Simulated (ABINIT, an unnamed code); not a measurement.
Planning a run of ABINIT 10.8.3.22 (patched build) on H (Cmce). The input:

```
acell 3*1.0 Angstrom
rprim 
  2.623481379900 -2.566904816800 0.000000000000
  2.623481379900 2.566904816800 0.000000000000
  0.000000000000 0.000000000000 4.141818000000
ntypat 1
znucl 1
natom 4
typat 1 1 1 1
xred 
  0.953295630000 0.046704370000 0.068508890000
  0.453295630000 0.546704370000 0.431491110000
  0.546704370000 0.453295630000 0.568508890000
  0.046704370000 0.953295630000 0.931491110000
pp_dirpath "pseudos"
pseudos "H.upf"
ecut 32
ngkpt 6 6 6
nshiftk 1
shiftk 0 0 0
kptopt 1
chksymbreak 0
nband 8
occopt 1
tolvrs 1e-10
nstep 60
prtwf 0
optforces 0
optstress 0
indata_prefix "in"
outdata_prefix "out"
tmpdata_prefix "tmp"
```

```sh
abinit run.abi > log
```

Q: Estimate wall time and host memory on 1 MPI rank of Intel Xeon Platinum 8375C at 2.90GHz (Ice Lake), shared host.

It took 19 s; on shared hardware allow 9.4 s to 38 s. Peak host memory was 0.09 GiB.

[Paths, hosts, dates, memory and timing lines, banners, echoed tables and standing remarks are left out of the program output.]

[Logs are printed without paths, hosts, clocks, repeated set-up lines and the standing remarks that a program may print on its own settings, such as how far it seeks lower states.]

[Runs of the session that timed out or met a known fault of the program may be left out.]

[Hosts, paths, dates, database ids (printed as entryN), source tags and the programs' standing remarks are cut or masked in the printed files.]

[G0W0 gaps are taken among the corrected bands and points alone; a level outside them can change the order at an edge.]

[Where the unnamed code stands beside ABINIT at settings called matched, ABINIT's density can come from a denser mesh and the files from another edition; pairs whose starting gaps differed by over 0.03 eV were left out, so agreement reads better than it is.]
